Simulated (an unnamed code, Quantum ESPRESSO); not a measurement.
## CdF2: heat capacity C_V against temperature, fitted and tested on a withheld row

System: CdF2, 1 Cd and 2 F in the cell, space group Fm-3m. Cell as run: a = 3.753, b = 3.753, c = 3.753 Å, angles 60.0, 60.0, 60.0°, 3 atoms.

Method: DFT LDA, scalar-relativistic, plane waves, GBRV ultrasoft pseudopotentials (Quantum ESPRESSO 7.5). Settings shared by all rows: cutoff 45 Ry, 8×8×8 k-mesh, fixed occupations, 4×4×4 q-mesh, acoustic sum rule “simple”, DOS mesh 15×15×15. QE GBRV and the unnamed code, PAW differ by 4.0 cm⁻¹ in the root mean square and by 9.0 cm⁻¹ at most, 2.2 % of the highest mode compared (acoustic modes at Γ left out; ph.x's values are those before the sum rule); the two use different potentials, and the cell was not relaxed for the second set. These are harmonic frequencies at zero temperature: anharmonic shifts and linewidths and thermal expansion are left out.

Harmonic thermodynamic functions per atom, summed over the density of states scaled to three modes an atom; melting is ignored.

Computed values, one withheld:

| temperature (K) | heat capacity C_V (J/mol-atom/K) |
| --- | --- |
| 0 | 0.00 |
| 50 | 4.45 |
| 100 | 11.68 |
| 200 | 19.45 |
| 300 | 22.18 |
| 400 | 23.31 |
| 500 | 23.87 |
| 600 | ? |
| 700 | 24.39 |
| 800 | 24.51 |
| 900 | 24.60 |
| 1000 | 24.67 |

**Question.** What heat capacity C_V should the row at temperature = 600 K hold? Fit a suitable law to the other rows.

**Law.** At high temperature the harmonic heat capacity approaches 3R as C_V = 3R (1 − Θ²/20T² + b/T⁴), a parabola in 1/T², with Θ the second-moment Debye temperature. Only rows above 0.85 × 3R are used. In symbols, C_V = c0 + c1 w + c2 w², w = 10⁴/T², with heat capacity C_V in J/mol-atom/K.

**Fit.** Least squares on 7 rows gives c0 = 24.9416, c1 = -27.7782 and c2 = 26.3344.

| temperature (K) | w | computed | fit | computed − fit |
| --- | --- | --- | --- | --- |
| 300 | 0.11111 | 22.18 | 22.180 | 0.000 |
| 400 | 0.0625 | 23.31 | 23.308 | 0.002 |
| 500 | 0.04 | 23.87 | 23.873 | -0.003 |
| 700 | 0.020408 | 24.39 | 24.386 | 0.004 |
| 800 | 0.015625 | 24.51 | 24.514 | -0.004 |
| 900 | 0.012346 | 24.60 | 24.603 | -0.003 |
| 1000 | 0.01 | 24.67 | 24.666 | 0.004 |

The intercept, 24.94, stands against 3R = 24.94 J/(mol K). From the linear term, Θ = √(−20 × 10⁴ c1 / c0) = 472 K.

**Prediction.** At temperature = 600 K, w = 0.027778, so the law predicts 24.190 J/mol-atom/K. The computed value is 24.19 J/mol-atom/K, within one unit of its last digit of the prediction. The row lies between fitted rows, so this is an interpolation. The miss is of the size of the rounding of the printed values.

Wall times in the study that this comes from, which may hold more runs than are used here (LDA, CdF2, 3 atoms, k-mesh 8×8×8, cutoff 45 Ry), on shared hosts:

| program | run | q-mesh | hardware | wall time |
| --- | --- | --- | --- | --- |
| Quantum ESPRESSO's pw.x | SCF | – | 4 MPI ranks of Intel Xeon Platinum 8559C (Emerald Rapids) | 5.4 s |
| Quantum ESPRESSO's ph.x | phonons by linear response | 4×4×4 | 4 MPI ranks of Intel Xeon Platinum 8559C (Emerald Rapids) | 47 min |
| Quantum ESPRESSO's matdyn.x | phonon density of states | 4×4×4 | 1 thread of Intel Xeon Platinum 8559C (Emerald Rapids) | 15 s |

Each time is that of one step. Some steps read the files of earlier runs, which need not all be listed here.

[Hosts, paths, dates, database ids (printed as entryN), source tags and the programs' standing remarks are cut or masked in the printed files.]
